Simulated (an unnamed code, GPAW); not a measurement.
# Cost against accuracy in the optics of Zr2BrCl (model structure)

How far do the settings move the optical read-outs of Zr2BrCl (model structure)? The structure is a model built here, which may or may not match a known phase. The cell is first relaxed with the unnamed code.

Calculated with GPAW 26.7.0; DFT, PBE, plane-wave PAW (GPAW data sets), scalar-relativistic, RPA, optical limit.

## 1. Set-up

The cell holds 4 atoms: 2 Zr, 1 Br and 1 Cl. Cell: a = 3.510 Å, b = 3.510 Å, c = 37.981 Å, α = 90.0°, β = 90.0°, γ = 60.0°. The Cl of the upper face replaced by Br in a single layer of ZrCl. Vacuum lies along c. The height across the vacuum is the one that the program set for its solve, not the one typed.

## 2. Relaxation

Spectra hang on bond lengths, so the cell is first brought to its minimum.

This step: DFT, PBE, plane-wave PAW, default files, scalar-relativistic, relaxation (unnamed code).

File input.yaml:

```yaml
crystal:
  lattice:
    - [3.5097148018, 0.0, 0.0]
    - [1.7548574009, 3.0395021784, 0.0]
    - [0.0, 0.0, 22.888944]
  atoms:
    - { symbol: Zr, position: [0.3333333333, 0.3333333333, 0.54683367] }
    - { symbol: Zr, position: [0.6666666667, 0.6666666667, 0.45316633] }
    - { symbol: Br, position: [0.0, 0.0, 0.65488678] }
    - { symbol: Cl, position: [0.0, 0.0, 0.34511322] }
  periodic: [true, true, false]
kpoints:
  mp_grid: { grid: [7, 7, 1] }
scf:
  occupations: { method: fermi_dirac, width: 0.05 }
hamiltonian:
  xc: pbe
output:
  forces: true
  stress: true
relax:
  f_tol: 0.02
  max_steps: 50
  cell: {}
```

On the command line:

```console
> dft run input.yaml --threads 1 --pin off --max-ram 4096MiB --backend cpu --events-out ev --progress --plain --runs-dir out
```

Numbers of over 12 decimals in the logs are rounded to 6 here.

The log of the run:

```text
[...]
F+E_penalty+E_count = -12234.97877435 eV   max|allowed force component| = 5.363e-3 eV/Å   (the final SCF, on the basis selected at the relaxed cell)
  cell:  # Å, volume = 400.9452 Å³
    - [3.491365, 0, 0]
    - [1.745683, 3.023611, 0]
    - [0, 0, 37.980779]
  atoms:
    - { symbol: Zr, position: [0.333333, 0.333333, 0.331202] }
    - { symbol: Zr, position: [0.666667, 0.666667, 0.268992] }
    - { symbol: Br, position: [0, 0, 0.381422] }
    - { symbol: Cl, position: [0, 0, 0.223675] }
[key lines of the parts left out:]
SCF converged after 6 iterations
Free energy (F): -12234.978774 eV
Fermi energy:    -3.705775 eV
P = ½ c Tr σ = -0.0199 N/m
```

It took 60 s on 1 thread of Arm Neoverse V1, shared host; peak memory 0.49 GiB.

With the open boundary the program solves in a cell lengthened to 38.0 Å along the normal; volumes below are of that cell.

The steps of the relaxation:

```
step  energy less that of the first step (eV)  largest force component (eV/Å)  volume (Å³)
   1                                   0.0000                          4.6522       405.17
   2                                  -1.4742                          2.2186       404.01
   3                                  -2.0560                          1.1918       400.81
   4                                  -2.3111                          0.7288       396.94
   5                                  -2.3650                          0.3078       401.96
   6                                  -2.3682                          0.1006       401.83
   7                                  -2.3687                          0.0052       400.95
  8*                                  -2.3687                          0.0054       400.95
```

Relaxation steps marked * repeat the geometry before them on a plane-wave basis chosen anew for their cell, so energy and pressure can jump there.

The run keeps the 6 symmetry operations that it works with, so distortions that break them were not tested.

```
cell as run  before  after  change
      a (Å)   3.510  3.491  -0.5 %
      b (Å)   3.510  3.491  -0.5 %
```

The atoms that moved most (Å, along periodic axes as changes of fractional coordinates times the final cell, across vacuum about the mean position):

```
atom     dx     dy      dz  length
 Cl4  0.000  0.000   0.596   0.596
 Br3  0.000  0.000  -0.503   0.503
 Zr2  0.000  0.000  -0.156   0.156
 Zr1  0.000  0.000   0.063   0.063
```

The relaxed structure:

```xyz
4
Lattice="3.4914 0.0000 0.0000 1.7457 3.0236 0.0000 0.0000 0.0000 37.9808" Properties=species:S:1:pos:R:3
Zr    1.7457    1.0079   12.5793
Zr    3.4914    2.0157   10.2165
Br    0.0000    0.0000   14.4867
Cl    0.0000    0.0000    8.4954
```

The relaxation ends with a largest force component of 0.0054 eV/Å.

## 3. Ground state

First the ground state: is it a metal or has it a gap?

This step: DFT, PBE, plane-wave PAW (GPAW data sets), scalar-relativistic, ground state (GPAW 26.7.0).

The cell differs from the one that the last finished run ended in (c 37.981 → 22.889 Å).

File gs.py:

```python
from ase import Atoms
from ase.dft.bandgap import bandgap
from gpaw import GPAW, PW, FermiDirac

atoms = Atoms(['Zr', 'Zr', 'Br', 'Cl'],
              cell=[[3.491365221122, -0.000000000029, 0.000000000000],
                    [1.745682610586, 3.023610975367, 0.000000000000],
                    [0.000000000000, 0.000000000000, 22.888944000000]],
              scaled_positions=[[0.333333333333, 0.333333333333, 0.547545875800],
                                [0.666666666667, 0.666666666667, 0.444316855800],
                                [0.000000000000, 1.000000000000, 0.630878954500],
                                [0.000000000000, 1.000000000000, 0.369121045500]],
              pbc=[True, True, False])
atoms.calc = GPAW(mode=PW(450), xc='PBE', kpts={'size': (7, 7, 1), 'gamma': True},
                  occupations=FermiDirac(0.05), maxiter=150, txt='gs.txt')
print('energy (eV)', atoms.get_potential_energy())
print('Fermi level (eV)', atoms.calc.get_fermi_level())
print('valence electrons', atoms.calc.get_number_of_electrons())
print('gap (eV)', bandgap(atoms.calc, output=None)[0])
print('direct gap (eV)', bandgap(atoms.calc, direct=True, output=None)[0])
atoms.calc.write('gs.gpw')
```

On the command line:

```console
> OMP_NUM_THREADS=1 python gs.py
```

The log of the run:

```text
__  _  _
 | _ |_)|_||  |
 |__||  | ||/\| - 26.7.0

Versions:
  Python: 3.12.14
  ASE:    3.29.0
  Numpy:  2.5.5
  Scipy:  1.18.1
  Libxc:  7.0.0

Input parameters:
  mode=PW(ecut=450.000000),
  kpts=MonkhorstPack(size=(7, 7, 1), gamma=True),
  maxiter=150,
  occupations=Occupations(name='fermi-dirac', width=0.05, fixmagmom=False),
  xc=XC(name='PBE')

Diagonalizing LCAO Hamiltonian
Converting LCAO to pw mode

[...]
|          0 |       -48.917 |     2.000 |
|        ... |               |           |
|         10 |        -5.858 |     2.000 |
|         11 |        -5.425 |     2.000 |
[...]
|         25 |         3.564 |     0.000 |
|         26 |         3.855 |     0.000 |

No gap
No difference between direct/indirect transitions
vacuum-level: 4.450  # V

--- standard output ---
energy (eV) -22.806858
Fermi level (eV) 0.747751
valence electrons 38.0
gap (eV) 0.0
direct gap (eV) 0.0
[key lines of the parts left out:]
Converged in 12 steps
Free energy:     -22.810006
dipole moment: (-13.469165, 23.361382, 0.024992)  # |e|*Ang
```

Read-outs, printed or worked out from the files:

* energy: -22.81 eV
* Fermi energy: 0.7478 eV
* electrons: 38

There are states at the Fermi level within the smearing, so the occupations stay smeared and the carriers get a Drude term.

## 4. Bands for the response

At the fixed density, many empty bands are solved on the mesh of the response, since the spectrum sums over them.

This step: DFT, PBE, plane-wave PAW (GPAW data sets), scalar-relativistic, bands at fixed density (GPAW 26.7.0).

File nscf.py:

```python
from ase.dft.bandgap import bandgap
from gpaw import GPAW, FermiDirac

calc = GPAW('gs.gpw').fixed_density(kpts={'size': (30, 30, 1), 'gamma': True}, nbands=68, convergence={'bands': 62},
                                    occupations=FermiDirac(0.05), txt='nscf.txt')
print('gap (eV)', bandgap(calc, output=None)[0])
print('direct gap (eV)', bandgap(calc, direct=True, output=None)[0])
print('top band over the Fermi level (eV)', min(calc.get_eigenvalues(kpt=k)[61] for k in range(len(calc.get_ibz_k_points()))) - calc.get_fermi_level())
calc.write('full.gpw', mode='all')
```

On the command line:

```console
> OMP_NUM_THREADS=1 python nscf.py
```

The log of the run:

```text
Diagonalizing LCAO Hamiltonian
Converting LCAO to pw mode
convergence criteria:
- Maximum integral of absolute [eigenst]ate change: 4e-08 eV^2 / valence electron
maximum number of iterations: 150

SCF iterations
|iter     |      energy | eigst |  dens |
|iter:   1||             | +3.21 |       |
|iter:   2||             | +2.06 |       |
|iter:   3||             | +1.17 |       |
[...]
|iter:  19||             | -7.04 |       |
|iter:  20||             | -7.23 |       |
|iter:  21||             | -7.47c|       |
SCF steps: 21
  __  _  _
 | _ |_)|_||  |
 |__||  | ||/\| - 26.7.0

Versions:
  Python: 3.12.14
  ASE:    3.29.0
  Numpy:  2.5.5
  Scipy:  1.18.1
  Libxc:  7.0.0

Input parameters:
  mode=PW(ecut=450.000000),
  convergence={'bands': 62},
  gpts=array([ 18,  18, 112]),
  kpts=MonkhorstPack(size=(30, 30, 1), gamma=True),
  maxiter=150,
  nbands=68,
  occupations=Occupations(name='fermi-dirac', width=0.05, fixmagmom=False),
  parallel={},
  xc=XC(name='PBE')

--- standard output ---
gap (eV) 0.0
direct gap (eV) 0.0
top band over the Fermi level (eV) 15.663642
```

## 5. Dielectric function, RPA

Transitions between filled and empty bands, summed over the zone, give the optical response, so mesh, band count and broadening shape it.

The induced potential is part of this response.

This step: DFT, PBE, plane-wave PAW (GPAW data sets), scalar-relativistic, RPA, optical limit (GPAW 26.7.0).

File df.py:

```python
from gpaw.response.df import DielectricFunction

df = DielectricFunction('full.gpw', frequencies={'type': 'nonlinear', 'domega0': 0.03, 'omega2': 8},
                        ecut=30,
                        eta=0.1,
                        nbands=62,
                        truncation='2D',
                        rate=0.03,
                        txt='df.txt')
for direction in ['x', 'z']:
    df.get_polarizability(xc='RPA', direction=direction, filename=f'df_{direction}.csv')
```

On the command line:

```console
> OMP_NUM_THREADS=1 python df.py
```

The log of the run:

```text
Using integrator: PointIntegrator
NonLinearFrequencyDescriptor(from 0.000 to 69.002 eV, 504 points)
Nonperiodic BCs:  [False False  True]
Using integrator: PointIntegrator
NonLinearFrequencyDescriptor(from 0.000 to 69.002 eV, 504 points)
Nonperiodic BCs:  [False False  True]
Using integrator: PointIntegrator

Calculating chi0 body with:
    Ground state adapter containing:
    Number of spins: 1
    Number of kpoints: 900
    Number of irreducible kpoints: 91
    Number of completely occupied states: 18
    Number of partially occupied states: 21

[...]
Integral kind: spectral function wings

Calculating drude chi0 with:
    Number of frequency points:504
    Plasma frequency decay rate: 0.03 eV

    Ground state adapter containing:
    Number of spins: 1
    Number of kpoints: 900
    Number of irreducible kpoints: 91
    Number of completely occupied states: 18
    Number of partially occupied states: 21

Symmetries of q_c:
    Direct symmetries (Uq -> q): 6
    Indirect symmetries (TUq -> q): 6
In total 12 allowed symmetries.

91 groups of equivalent kpoints. 89.888889% reduction.

Integral kind: intraband
Plasma frequency:
[[0.7+0.j 0. +0.j 0. -0.j]
 [0. +0.j 0.7+0.j 0. +0.j]
 [0. -0.j 0. +0.j 0. +0.j]]
```

Read-outs, printed or worked out from the files:

| Property | Result |
| --- | --- |
| strongest absorbance peak | 2.886 eV |
| peak absorbance | 17.06 % |

The absorbance of the free sheet, E ∥ x by photon energy; read off at these points:

```
photon energy (eV)  absorbance of the free sheet, E ∥ x (%)
              0.50                                     2.57
              1.00                                     3.29
              1.50                                     4.77
              2.00                                     5.82
              2.50                                     10.4
              2.90                                     17.0
              3.00                                     15.7
              3.50                                     7.53
              4.00                                     7.56
              4.50                                     12.6
              5.00                                     11.0
              5.27                                     13.6
              5.50                                     12.9
              6.00                                     10.7
              6.18                                     12.0
              6.50                                     11.5
              7.00                                     10.2
              7.50                                     8.35
              8.00                                     9.66
              8.50                                     9.35
              9.00                                     12.3
              9.50                                     10.9
             10.00                                     10.7
             10.50                                     11.0
             11.00                                     10.4
             11.50                                     10.7
             12.00                                     9.54
             12.50                                     8.45
             13.00                                     8.30
             13.50                                     8.98
             14.00                                     9.58
             14.50                                     9.60
             15.00                                     7.94
             15.50                                     7.57
```

The most distinct maxima of the absorbance of the free sheet, E ∥ x lie at 2.90, 4.52, 5.27, 6.18 and 9.02 eV, the highest at 2.90 eV.

## 6. Broadening, 0.02 eV

Only the lines' width or shape changes, not the transitions.

df.py: that of step 5 with these lines changed.

```diff
@@ -4,3 +4,3 @@
                         ecut=30,
-                        eta=0.1,
+                        eta=0.02,
                         nbands=62,
@@ -9,3 +9,3 @@
                         txt='df.txt')
-for direction in ['x', 'z']:
+for direction in ['x']:
     df.get_polarizability(xc='RPA', direction=direction, filename=f'df_{direction}.csv')
```

On the command line:

```console
> OMP_NUM_THREADS=1 python df.py
```

The log of the run:

```text
Using integrator: PointIntegrator
NonLinearFrequencyDescriptor(from 0.000 to 69.002 eV, 504 points)
Nonperiodic BCs:  [False False  True]
Using integrator: PointIntegrator
NonLinearFrequencyDescriptor(from 0.000 to 69.002 eV, 504 points)
Nonperiodic BCs:  [False False  True]
Using integrator: PointIntegrator

Calculating chi0 body with:
    Ground state adapter containing:
    Number of spins: 1
    Number of kpoints: 900
    Number of irreducible kpoints: 91
    Number of completely occupied states: 18
    Number of partially occupied states: 21

[...]
Integral kind: spectral function wings

Calculating drude chi0 with:
    Number of frequency points:504
    Plasma frequency decay rate: 0.03 eV

    Ground state adapter containing:
    Number of spins: 1
    Number of kpoints: 900
    Number of irreducible kpoints: 91
    Number of completely occupied states: 18
    Number of partially occupied states: 21

Symmetries of q_c:
    Direct symmetries (Uq -> q): 6
    Indirect symmetries (TUq -> q): 6
In total 12 allowed symmetries.

91 groups of equivalent kpoints. 89.888889% reduction.

Integral kind: intraband
Plasma frequency:
[[0.7+0.j 0. +0.j 0. -0.j]
 [0. +0.j 0.7+0.j 0. +0.j]
 [0. -0.j 0. +0.j 0. +0.j]]
```

The sum runs over mesh points 0.07 Å⁻¹ apart with no interpolation, so peaks are partly noise of the mesh, and the Drude plasma energy, a sum over the Fermi surface, isn't converged.

The absorbance of the free sheet has structure finer than the step of the table below, so its rows give means over 0.5 eV, whole bins alone (the curve runs from 0.305 to 15.6 eV). Peaks (eV: height): base run 2.90: 17.0, 4.52: 12.7, 5.27: 13.6, 6.18: 12.0, 9.02: 12.3, 14.40: 9.85; broadening, 0.02 eV 2.94: 20.9, 4.33: 15.4, 4.52: 16.0, 4.79: 14.6, 5.27: 16.1, 6.18: 13.6, 8.96: 13.7.

The runs together. Absorbance of the free sheet against photon energy; means over each step:

```
photon energy (eV)  base run (%)  broadening, 0.02 eV (%)
               1.0          3.37                     3.35
               1.5          4.70                     4.91
               2.0          6.05                     5.63
               2.5          11.4                     12.0
               3.0          14.3                     15.5
               3.5          7.59                     6.67
               4.0          7.93                     7.22
               4.5          12.2                     13.0
               5.0          11.8                     11.8
               5.5          12.4                     12.8
               6.0          10.8                     10.6
               6.5          11.6                     11.9
               7.0          10.2                     10.1
               7.5          8.64                     8.22
               8.0          9.57                     9.66
               8.5          9.62                     9.31
               9.0          11.7                     12.2
               9.5          10.8                     10.7
              10.0          10.8                     10.8
              10.5          11.2                     11.4
              11.0          10.6                     10.6
              11.5          10.5                     10.7
              12.0          9.57                     9.52
              12.5          8.39                     8.19
              13.0          8.31                     8.16
              13.5          9.01                     8.97
              14.0          9.58                     9.70
              14.5          9.33                     9.55
              15.0          8.03                     7.95
```

## 7. One more variant

In this try the input is made faulty on purpose, to show what that does.

df.py: that of step 6 with these lines changed.

```diff
@@ -4,4 +4,4 @@
                         ecut=30,
-                        eta=0.02,
-                        nbands=62,
+                        eta=0.1,
+                        nbands=122,
                         truncation='2D',
```

On the command line:

```console
> OMP_NUM_THREADS=1 python df.py
```

The log of the run:

```text

--- standard output ---
[traceback left out]
AssertionError: (122, 68)
```

The run ended with an error.

The fault put into the input: more bands than the ground-state file holds.

The cure is to go back to the base run's input.

(Continued in part 2 of 2.)

[Machine, clock and banner lines and Python warnings are left out of the logs.]

[Logs are printed without paths, hosts, clocks, repeated set-up lines and the standing remarks that a program may print on its own settings, such as how far it seeks lower states.]

[Hosts, paths, dates, database ids (printed as entryN), source tags and the programs' standing remarks are cut or masked in the printed files.]
